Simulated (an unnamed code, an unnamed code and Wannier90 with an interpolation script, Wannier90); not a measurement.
Planning a run of the unnamed code on CaF2 (Fluorite). The input:

```yaml
crystal:
  lattice:
    - [0.0, 2.731, 2.731]
    - [2.731, 0.0, 2.731]
    - [2.731, 2.731, 0.0]
  atoms:
    - { symbol: Ca, position: [0.0, 0.0, 0.0] }
    - { symbol: F, position: [0.25, 0.25, 0.25] }
    - { symbol: F, position: [0.75, 0.75, 0.75] }
kpoints:
  mp_grid: { grid: [8, 8, 8] }
hamiltonian:
  xc: lda
scf:
  occupations: { method: fixed }
gw:
  n_empty_bands: 187
  ecut_chi: 160.0
  qp_bands: [v6, c1]
  screening: { model: contour_deformation }
```

```sh
dft run input.yaml --threads 12 --pin off --max-ram 22118MiB --backend cpu --events-out ev --progress --plain --runs-dir out
```

Q: Estimate wall time and host memory on 12 threads of Arm Neoverse V2, shared host.

It took 3.3 min; on shared hardware allow 99 s to 6.6 min. Peak host memory was 0.94 GiB. The sizes that set the cost: 821 plane waves a state, 29 irreducible k points, 199 bands summed, 169 plane waves in the screening and 6 SCF cycles.

The screening grows as filled bands × empty bands × pairs of k points, times the square of the screening basis for the matrix.

[Paths, hosts, dates, memory and timing lines, banners, echoed tables and standing remarks are left out of the program output.]

[Logs are printed without paths, hosts, clocks, repeated set-up lines and the standing remarks that a program may print on its own settings, such as how far it seeks lower states.]

[Runs of the session that timed out or met a known fault of the program may be left out.]

[Hosts, paths, dates, database ids (printed as entryN), source tags and the programs' standing remarks are cut or masked in the printed files.]
